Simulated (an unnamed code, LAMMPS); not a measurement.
# Settings and their price: glassy 68SiO2-15Al2O3-10K2O-8MnO (mol %) (129 atoms)

Density of this cell: 2.66 g/cm³. The cell holds 129 atoms: 27 Si, 12 Al, 8 K, 3 Mn and 79 O. Cell: a = 12.085 Å, b = 12.085 Å, c = 12.085 Å, α = 90.0°, β = 90.0°, γ = 90.0°. 129 atoms (27 Si, 12 Al, 8 K, 3 Mn, 79 O) placed at random at 2.54 g/cm³, melted at 4000 K for 10 ps at fixed volume with the Morse and Coulomb pair potential with partial charges (Pedone, Malavasi, Menziani, Cormack and Segre, J. Phys. Chem. B 110, 11780 (2006)). Quenched from 4000 K to 300 K at 50 K/ps and fixed volume, held 10 ps at zero pressure.

Geometry: as in the input.

Reference run: Kohn-Sham DFT, PBE, PAW (set soft_2), plane waves (unnamed code), cutoff 420 eV, Γ point, fermi-dirac smearing of 0.05 eV, spin polarised, started with 3 parallel moments, ending at -15.0 μB in the cell.

```
r.m.s. force component                           : 1.455 eV/Å
pressure                                         : 7.356 GPa
gap (highest filled to lowest empty level) : 1.784 eV
SCF cycles                                       : 21
time                                             : 8.8 min on 4 threads of Arm Neoverse N1, shared host
```

Variants, in no order:
A. cutoff 250 eV
B. cutoff 300 eV
C. rPW86 exchange with PBE correlation+rVV10

**Question.** Rank the variants by how far their forces lie from the reference's, least first.

B, C, A.

```csv
variant,"Δ force, r.m.s. (meV/Å)",share of r.m.s. force (%)
B. cutoff 300 eV,27.1,1.87
C. rPW86 exchange with PBE correlation+rVV10,52.2,3.58
A. cutoff 250 eV,136,9.34
```

The run was spin polarised, started with 3 parallel moments, ending at -15.0 μB in the cell; that starting order needn't be the real material's, and it bears on forces, charges and levels. Without a Hubbard term or exact exchange, open shells on Mn are likely too delocalised.

[Logs are printed without paths, hosts, clocks, repeated set-up lines and the standing remarks that a program may print on its own settings, such as how far it seeks lower states.]

[Hosts, paths, dates, database ids (printed as entryN), source tags and the programs' standing remarks are cut or masked in the printed files.]
